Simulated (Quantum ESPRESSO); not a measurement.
# KCoF3: parallel moments in the primitive cell

Does KCoF3 keep a moment from a parallel start?

Calculated with Quantum ESPRESSO 7.5; PBE; plane waves with GBRV 1.5 PBE potentials, no spin-orbit coupling.

### 1. The structure

Symmetry: Pm-3m, No. 221, cubic system. The conventional cell has a = 4.071 Å, b = 4.071 Å, c = 4.071 Å, α = 90.00°, β = 90.00°, γ = 90.00°. K has 12 F at 2.88 Å nearest. Nearest to Co lie 6 F at 2.04 Å. F has 2 Co at 2.04 Å and 4 K at 2.88 Å nearest. Farther neighbours and most contacts between anions are not listed.

The cell comes from the Crystallography Open Database.

### 2. Run 1, typed as ferro +

The signs are those of the starting moments on the seeded atoms, the atoms that are given a moment.

pw.in reads:

```
&CONTROL
  calculation = 'scf'
  prefix = 'pwscf'
  outdir = './tmp'
  pseudo_dir = './pseudo'
  disk_io = 'nowf'
/
&SYSTEM
  ibrav = 0
  nat = 5
  ntyp = 3
  ecutwfc = 40
  ecutrho = 280
  nbnd = 34
  occupations = 'smearing'
  smearing = 'fd'
  degauss = 0.00734986
  nspin = 2
  starting_magnetization(1) = 0
  starting_magnetization(2) = 0.1765
  starting_magnetization(3) = 0
/
&ELECTRONS
  conv_thr = 1d-08
  electron_maxstep = 150
  mixing_beta = 0.3
/
ATOMIC_SPECIES
K      39.0983 k_pbe_v1.4.uspp.F.UPF
Co     58.9332 co_pbe_v1.2.uspp.F.UPF
F      18.9984 f_pbe_v1.4.uspp.F.UPF
CELL_PARAMETERS bohr
   7.6930750534    0.0000000000    0.0000000000
   0.0000000000    7.6930750534    0.0000000000
   0.0000000000    0.0000000000    7.6930750534
ATOMIC_POSITIONS crystal
K       0.0000000000    0.0000000000    0.0000000000
Co      0.5000000000    0.5000000000    0.5000000000
F       0.0000000000    0.5000000000    0.5000000000
F       0.5000000000    0.0000000000    0.5000000000
F       0.5000000000    0.5000000000    0.0000000000
K_POINTS automatic
6 6 6 0 0 0
```

The run is started by

```console
$ OMP_NUM_THREADS=1 mpirun -n 2 pw.x -nk 2 -in pw.in > pw.out
```

The log of the run:

```text
Program PWSCF v.7.5 starts

     Message from routine setup:
     using ibrav=0 with symmetry is DISCOURAGED, use correct ibrav instead

     K-points division:     npool     =       2
     Subspace diagonalization in iterative solution of the eigenvalue problem:

     G-vector sticks info
     --------------------
     sticks:   dense  smooth     PW     G-vecs:    dense   smooth      PW
     Sum        1313     749    241                36041    15515    2721

     Using Slab Decomposition

     bravais-lattice index     =            0
     lattice parameter (alat)  =       7.6931  a.u.
     unit-cell volume          =     455.3024 (a.u.)^3
     number of atoms/cell      =            5
     number of atomic types    =            3
     number of electrons       =        47.00
     number of Kohn-Sham states=           34
     kinetic-energy cutoff     =      40.0000  Ry
     charge density cutoff     =     280.0000  Ry
     scf convergence threshold =      1.0E-08
     mixing beta               =       0.3000
     number of iterations used =            8  plain     mixing
     Exchange-correlation=  SLA  PW   PBX  PBC
                           (   1   4   3   4   0   0   0)

     celldm(1)=   7.693075  celldm(2)=   0.000000  celldm(3)=   0.000000
     celldm(4)=   0.000000  celldm(5)=   0.000000  celldm(6)=   0.000000

     crystal axes: (cart. coord. in units of alat)
               a(1) = (   1.000000   0.000000   0.000000 )
               a(2) = (   0.000000   1.000000   0.000000 )
               a(3) = (   0.000000   0.000000   1.000000 )

     reciprocal axes: (cart. coord. in units 2 pi/alat)
               b(1) = (  1.000000  0.000000  0.000000 )
               b(2) = (  0.000000  1.000000  0.000000 )
               b(3) = (  0.000000  0.000000  1.000000 )

     PseudoPot. # 1 for K  read from file:
     k_pbe_v1.4.uspp.F.UPF
     Pseudo is Ultrasoft + core correction, Zval =  9.0
     Generated by new atomic code, or converted to UPF format
     Using radial grid of  841 points,  6 beta functions with:
                l(1) =   0
                l(2) =   0
                l(3) =   1
                l(4) =   1
                l(5) =   2
                l(6) =   2
     Q(r) pseudized with  6 coefficients,  rinner =    1.500   1.500   1.500
                                                       1.500   1.500

     PseudoPot. # 2 for Co read from file:
     co_pbe_v1.2.uspp.F.UPF
     Pseudo is Ultrasoft + core correction, Zval = 17.0
     Generated by new atomic code, or converted to UPF format
     Using radial grid of  863 points,  6 beta functions with:
                l(1) =   0
                l(2) =   0
                l(3) =   1
                l(4) =   1
                l(5) =   2
                l(6) =   2
     Q(r) pseudized with  8 coefficients,  rinner =    1.200   1.200   1.200
                                                       1.200   1.200

     PseudoPot. # 3 for F  read from file:
     f_pbe_v1.4.uspp.F.UPF
     Pseudo is Ultrasoft, Zval =  7.0
     Generated by new atomic code, or converted to UPF format
     Using radial grid of  799 points,  4 beta functions with:
                l(1) =   0
                l(2) =   0
                l(3) =   1
                l(4) =   1
     Q(r) pseudized with  8 coefficients,  rinner =    0.950   0.950   0.950

     atomic species   valence    mass     pseudopotential
     K                 9.00    39.09830     K ( 1.00)
     Co               17.00    58.93320     Co( 1.00)
     F                 7.00    18.99840     F ( 1.00)

     Starting magnetic structure
     atomic species   magnetization
     K               0.000
     Co              0.176
     F               0.000

     48 Sym. Ops., with inversion, found

   Cartesian axes

     site n.     atom                  positions (alat units)
         1        K      tau(   1) = (   0.0000000   0.0000000   0.0000000  )
         2        Co     tau(   2) = (   0.5000000   0.5000000   0.5000000  )
         3        F      tau(   3) = (   0.0000000   0.5000000   0.5000000  )
         4        F      tau(   4) = (   0.5000000   0.0000000   0.5000000  )
         5        F      tau(   5) = (   0.5000000   0.5000000   0.0000000  )

     number of k points=    20  Fermi-Dirac smearing, width (Ry)=  0.0073
                       cart. coord. in units 2pi/alat
        k(    1) = (   0.0000000   0.0000000   0.0000000), wk =   0.0046296
        k(    2) = (   0.0000000   0.0000000   0.1666667), wk =   0.0277778
        k(    3) = (   0.0000000   0.0000000   0.3333333), wk =   0.0277778
        k(    4) = (   0.0000000   0.0000000  -0.5000000), wk =   0.0138889
        k(    5) = (   0.0000000   0.1666667   0.1666667), wk =   0.0555556
        [... 15 further k-points ...]

     Dense  grid:    36041 G-vectors     FFT dimensions: (  45,  45,  45)

     Smooth grid:    15515 G-vectors     FFT dimensions: (  32,  32,  32)

     Check: negative core charge=   -0.000017
     Generating pointlists ...
     new r_m :   0.2917 (alat units)  2.2439 (a.u.) for type    1
     new r_m :   0.2063 (alat units)  1.5867 (a.u.) for type    2
     new r_m :   0.2063 (alat units)  1.5867 (a.u.) for type    3

     Initial potential from superposition of free atoms

     starting charge      45.4966, renormalised to      47.0000
     Starting wfcs are   33 randomized atomic wfcs +    1 random wfcs

     Self-consistent Calculation

     iteration #  1     ecut=    40.00 Ry     beta= 0.30
     Davidson diagonalization with overlap
     ethr =  1.00E-02,  avg # of iterations =  6.3

     total energy              =    -500.64200073 Ry
     estimated scf accuracy    <       3.18700593 Ry

     total magnetization       =     3.74 Bohr mag/cell
     absolute magnetization    =     3.75 Bohr mag/cell

     iteration #  2     ecut=    40.00 Ry     beta= 0.30
     Davidson diagonalization with overlap
     ethr =  6.78E-03,  avg # of iterations =  2.3

     total energy              =    -501.47807051 Ry
     estimated scf accuracy    <       1.06491699 Ry

     total magnetization       =     2.44 Bohr mag/cell
     absolute magnetization    =     2.44 Bohr mag/cell

     iteration #  3     ecut=    40.00 Ry     beta= 0.30
     Davidson diagonalization with overlap
     ethr =  2.27E-03,  avg # of iterations =  2.4

     total energy              =    -501.64864311 Ry
     estimated scf accuracy    <       0.03788523 Ry

     total magnetization       =     3.00 Bohr mag/cell
     absolute magnetization    =     3.00 Bohr mag/cell

     [... further iterations left out ...]

     iteration #  9     ecut=    40.00 Ry     beta= 0.30
     Davidson diagonalization with overlap
     ethr =  1.42E-08,  avg # of iterations =  3.0

     total energy              =    -501.65515596 Ry
     estimated scf accuracy    <       0.00000384 Ry

     total magnetization       =     3.00 Bohr mag/cell
     absolute magnetization    =     3.02 Bohr mag/cell

     iteration # 10     ecut=    40.00 Ry     beta= 0.30
     Davidson diagonalization with overlap
     ethr =  8.16E-09,  avg # of iterations =  2.0

     total energy              =    -501.65515659 Ry
     estimated scf accuracy    <       0.00000022 Ry

     total magnetization       =     3.00 Bohr mag/cell
     absolute magnetization    =     3.02 Bohr mag/cell

     iteration # 11     ecut=    40.00 Ry     beta= 0.30
     Davidson diagonalization with overlap
     ethr =  4.75E-10,  avg # of iterations =  4.0

     total energy              =    -501.65515675 Ry
     estimated scf accuracy    <       0.00000029 Ry

     total magnetization       =     3.00 Bohr mag/cell
     absolute magnetization    =     3.02 Bohr mag/cell

     iteration # 12     ecut=    40.00 Ry     beta= 0.30
     Davidson diagonalization with overlap
     ethr =  4.75E-10,  avg # of iterations =  2.5

     Magnetic moment per site  (integrated on atomic sphere of radius R)
     atom   1 (R=0.292)  charge=  7.6602  magn= -0.0013
     atom   2 (R=0.206)  charge= 14.3872  magn=  2.5825
     atom   3 (R=0.206)  charge=  6.5777  magn=  0.0892
     atom   4 (R=0.206)  charge=  6.5777  magn=  0.0892
     atom   5 (R=0.206)  charge=  6.5777  magn=  0.0892

     End of self-consistent calculation

     [... lines left out ...]
     the Fermi energy is     7.2053 ev

!    total energy              =    -501.65515688 Ry
     estimated scf accuracy    <          4.0E-09 Ry
     smearing contrib. (-TS)   =      -0.00973964 Ry
     internal energy E=F+TS    =    -501.64541724 Ry

     The total energy is F=E-TS. E is the sum of the following terms:
     one-electron contribution =    -343.11993461 Ry
     hartree contribution      =     193.85516944 Ry
     xc contribution           =     -70.01952553 Ry
     ewald contribution        =    -282.36112654 Ry

     total magnetization       =     3.00 Bohr mag/cell
     absolute magnetization    =     3.02 Bohr mag/cell

     convergence has been achieved in  12 iterations

=------------------------------------------------------------------------------=
   JOB DONE.
=------------------------------------------------------------------------------=
```

It took 24 s on 2 MPI ranks of Arm Neoverse V1, shared host; peak memory 0.32 GiB.

Spin moment in the atom's sphere by atom:

```tsv
atom	spin moment in the atom's sphere (μB)
K1	0.00
Co2	2.58
F3	0.09
F4	0.09
F5	0.09
```

This step gave:

```yaml
smearing_term_ts: 0.1325 eV
magnetization: 2.999 μB
absolute_magnetization: 3.024 μB
final_state: ferromagnetic
```

Spin density in the ac plane at fractional y = 0.500, with atoms of Co and F within 0.2 Å of it.

Ten even steps from '0' (0.0 e/Å³) to '9' (7.3 e/Å³), each cell a mean:
```
00000000000000
00000000000000
00000000000000
00000000000000
00000000000000
00000034100000
00000289400000
00000268300000
00000022000000
00000000000000
00000000000000
00000000000000
00000000000000
00000000000000
```
Columns run along a (4.1 Å), rows up along c (4.1 Å). Atoms in or near the plane, at fractional coordinates: Co at (0.50, 0.50), F at (0.00, 0.50), F at (0.50, 0.00).

Valence density in the ac plane at fractional y = 0.500, with atoms of Co and F within 0.2 Å of it. It is the smooth field of the valence electrons, not physical close to the nuclei.

Values in e/Å³, 14 rows by 14 columns, each cell a mean:
```
 0  0  0  0  1  3  9 11  5  1  0  0  0  0
 0  0  0  0  0  1  3  4  2  1  0  0  0  0
 0  0  0  0  0  0  1  1  1  0  0  0  0  0
 0  0  0  0  0  0  0  0  0  0  0  0  0  0
 1  1  0  0  0  1  2  2  1  0  0  0  1  1
 6  3  1  0  1  4 12 14  6  1  0  1  2  5
12  6  1  0  1  8 32 38 14  2  0  1  4 11
11  5  1  0  1  7 27 32 12  2  0  1  3  9
 4  2  1  0  1  2  7  8  4  1  0  0  1  3
 1  1  0  0  0  1  1  1  1  0  0  0  0  1
 0  0  0  0  0  0  0  0  0  0  0  0  0  0
 0  0  0  0  0  1  1  1  1  0  0  0  0  0
 0  0  0  0  1  2  5  6  3  1  0  0  0  0
 0  0  0  0  1  4 11 12  6  1  0  0  0  0
```
Columns run along a (4.1 Å), rows up along c (4.1 Å). Atoms in or near the plane, at fractional coordinates: Co at (0.50, 0.50), F at (0.00, 0.50), F at (0.50, 0.00).

### 3. Run 2 (no spin polarisation)

pw.in, as its differences from that of step 2:

```diff
@@ -13,3 +13,3 @@
   ecutrho = 280
-  nbnd = 34
+  nbnd = 33
   occupations = 'smearing'
@@ -17,6 +17,2 @@
   degauss = 0.00734986
-  nspin = 2
-  starting_magnetization(1) = 0
-  starting_magnetization(2) = 0.1765
-  starting_magnetization(3) = 0
 /
```

The log of the run:

```text
[banner, memory and clock lines left out]
Program PWSCF v.7.5 starts

     Message from routine setup:
     using ibrav=0 with symmetry is DISCOURAGED, use correct ibrav instead

     bravais-lattice index     =            0
     lattice parameter (alat)  =       7.6931  a.u.
     unit-cell volume          =     455.3024 (a.u.)^3
     number of atoms/cell      =            5
     number of atomic types    =            3
     number of electrons       =        47.00
     number of Kohn-Sham states=           33
     kinetic-energy cutoff     =      40.0000  Ry
     charge density cutoff     =     280.0000  Ry
     scf convergence threshold =      1.0E-08
     mixing beta               =       0.3000
     number of iterations used =            8  plain     mixing
     Exchange-correlation=  SLA  PW   PBX  PBC
                           (   1   4   3   4   0   0   0)

     celldm(1)=   7.693075  celldm(2)=   0.000000  celldm(3)=   0.000000
     celldm(4)=   0.000000  celldm(5)=   0.000000  celldm(6)=   0.000000

     crystal axes: (cart. coord. in units of alat)
               a(1) = (   1.000000   0.000000   0.000000 )
               a(2) = (   0.000000   1.000000   0.000000 )
               a(3) = (   0.000000   0.000000   1.000000 )

     reciprocal axes: (cart. coord. in units 2 pi/alat)
               b(1) = (  1.000000  0.000000  0.000000 )
               b(2) = (  0.000000  1.000000  0.000000 )
               b(3) = (  0.000000  0.000000  1.000000 )

     PseudoPot. # 1 for K  read from file:
     k_pbe_v1.4.uspp.F.UPF
     Pseudo is Ultrasoft + core correction, Zval =  9.0

     PseudoPot. # 2 for Co read from file:
     co_pbe_v1.2.uspp.F.UPF
     Pseudo is Ultrasoft + core correction, Zval = 17.0

     PseudoPot. # 3 for F  read from file:
     f_pbe_v1.4.uspp.F.UPF
     Pseudo is Ultrasoft, Zval =  7.0

     atomic species   valence    mass     pseudopotential
     K                 9.00    39.09830     K ( 1.00)
     Co               17.00    58.93320     Co( 1.00)
     F                 7.00    18.99840     F ( 1.00)

     48 Sym. Ops., with inversion, found

   Cartesian axes

     site n.     atom                  positions (alat units)
         1        K      tau(   1) = (   0.0000000   0.0000000   0.0000000  )
         2        Co     tau(   2) = (   0.5000000   0.5000000   0.5000000  )
         3        F      tau(   3) = (   0.0000000   0.5000000   0.5000000  )
         4        F      tau(   4) = (   0.5000000   0.0000000   0.5000000  )
         5        F      tau(   5) = (   0.5000000   0.5000000   0.0000000  )

     number of k points=    20  Fermi-Dirac smearing, width (Ry)=  0.0073
                       cart. coord. in units 2pi/alat
        k(    1) = (   0.0000000   0.0000000   0.0000000), wk =   0.0092593
        k(    2) = (   0.0000000   0.0000000   0.1666667), wk =   0.0555556
        k(    3) = (   0.0000000   0.0000000   0.3333333), wk =   0.0555556
        k(    4) = (   0.0000000   0.0000000  -0.5000000), wk =   0.0277778
        k(    5) = (   0.0000000   0.1666667   0.1666667), wk =   0.1111111
        [... 15 further k-points ...]

     Dense  grid:    36041 G-vectors     FFT dimensions: (  45,  45,  45)

     Smooth grid:    15515 G-vectors     FFT dimensions: (  32,  32,  32)

     Check: negative core charge=   -0.000017

     Initial potential from superposition of free atoms

     starting charge      45.4966, renormalised to      47.0000
     Starting wfcs are   33 randomized atomic wfcs

     Self-consistent Calculation

     iteration #  1     ecut=    40.00 Ry     beta= 0.30
     Davidson diagonalization with overlap
     ethr =  1.00E-02,  avg # of iterations =  6.1

     total energy              =    -500.57653268 Ry
     estimated scf accuracy    <       3.22846247 Ry

     iteration #  2     ecut=    40.00 Ry     beta= 0.30
     Davidson diagonalization with overlap
     ethr =  6.87E-03,  avg # of iterations =  2.1

     total energy              =    -501.26061175 Ry
     estimated scf accuracy    <       2.02440519 Ry

     [... further iterations left out ...]

     iteration # 10     ecut=    40.00 Ry     beta= 0.30
     Davidson diagonalization with overlap
     ethr =  4.01E-09,  avg # of iterations =  2.0

     total energy              =    -501.59740371 Ry
     estimated scf accuracy    <       0.00000006 Ry

     iteration # 11     ecut=    40.00 Ry     beta= 0.30
     Davidson diagonalization with overlap
     ethr =  1.23E-10,  avg # of iterations =  4.0

     End of self-consistent calculation

     [... lines left out ...]
     the Fermi energy is     6.8834 ev

!    total energy              =    -501.59740386 Ry
     estimated scf accuracy    <          5.2E-09 Ry
     smearing contrib. (-TS)   =      -0.00877832 Ry
     internal energy E=F+TS    =    -501.58862554 Ry

     The total energy is F=E-TS. E is the sum of the following terms:
     one-electron contribution =    -343.50246875 Ry
     hartree contribution      =     194.11307107 Ry
     xc contribution           =     -69.83810132 Ry
     ewald contribution        =    -282.36112654 Ry

     convergence has been achieved in  11 iterations
```

Elapsed: 13 s, on 2 MPI ranks; peak memory 0.18 GiB; 25 s of CPU time.

This step gave:

```yaml
smearing_term_ts: 0.1194 eV
final_state: non-magnetic (no spin polarisation)
```

### 4. A faulty input

One input was spoiled on purpose, to see how the program answers.

pw.in, as its differences from that of step 3:

```diff
@@ -13,6 +13,8 @@
   ecutrho = 280
-  nbnd = 33
-  occupations = 'smearing'
-  smearing = 'fd'
-  degauss = 0.00734986
+  nbnd = 34
+  occupations = 'fixed'
+  nspin = 2
+  starting_magnetization(1) = 0
+  starting_magnetization(2) = 0.1765
+  starting_magnetization(3) = 0
 /
@@ -20,3 +22,3 @@
   conv_thr = 1d-08
-  electron_maxstep = 150
+  electron_maxstep = 100
   mixing_beta = 0.3
@@ -27,6 +29,6 @@
 F      18.9984 f_pbe_v1.4.uspp.F.UPF
-CELL_PARAMETERS bohr
-   7.6930750534    0.0000000000    0.0000000000
-   0.0000000000    7.6930750534    0.0000000000
-   0.0000000000    0.0000000000    7.6930750534
+CELL_PARAMETERS angstrom
+   4.0710000000    0.0000000000    0.0000000000
+   0.0000000000    4.0710000000    0.0000000000
+   0.0000000000    0.0000000000    4.0710000000
 ATOMIC_POSITIONS crystal
```

The log of the run:

```text
     [... lines left out ...]
Program PWSCF v.7.5 starts
     Error in routine iosys (1):
     fixed occupations and lsda need tot_magnetization
 %%%%%%%%%%%%%%%%%%%%%%%%%%%%%%%%%%%%%%%%%%%%%%%%%%%%%%%%%%%%%%%%%%%%%%%%%%%%%%
     stopping ...
```

Run time: 0.49 s. Hardware: 2 MPI ranks; peak memory 0.06 GiB.

The program refused the input before any cycle.

The program's message: “iosys (1): fixed occupations and lsda need tot_magnetization”

The fault put into the input: fixed occupations for a magnet without a total moment.

### 5. Ranking

An order is kept where moments of 0.15 μB or more survive with the typed signs; meshes match where a doubled cell samples the same k points as the first cell.

Orders:

```tsv
start	final state	typed order kept	energy over the lowest (meV a seeded atom)	largest site moment (μB)	net moment (μB a cell of the first run)	mesh matched	CPU time (s)
ferro +	ferromagnetic	yes	0	2.582	2.999	yes	48.57
no spin polarisation	non-magnetic	-	785.8	0	0	yes	25.16
```

### 6. What came out

```yaml
state_found: ferromagnetic (from ferro +)
largest_site_moment: 2.58 μB
state_without_moments: 786 meV a seeded atom higher
```

No opposed start was run, so this says nothing of the order that the crystal takes. Energies are free energies at an electronic temperature of 1160 K, which lowers moments and differences where the moments are itinerant. No Hubbard term acts here. In such compounds local and semilocal functionals without one often delocalise the d electrons, and can shrink or lose moments and miss the size, sign and order of the couplings. The smearing term is large for its width, so states at the Fermi level are partly filled: at this level the cell is a metal or has a gap of a few widths at most.

[Logs and program files are shortened in this print: banners, set-up blocks, solver, clock and traceback lines can be left out without a mark of their own.]

[Logs are printed without paths, hosts, clocks, repeated set-up lines and the standing remarks that a program may print on its own settings, such as how far it seeks lower states.]

[Hosts, paths, dates, database ids (printed as entryN), source tags and the programs' standing remarks are cut or masked in the printed files.]

[Where a cell is said to come from a database of computed structures, the database is the Materials Project.]
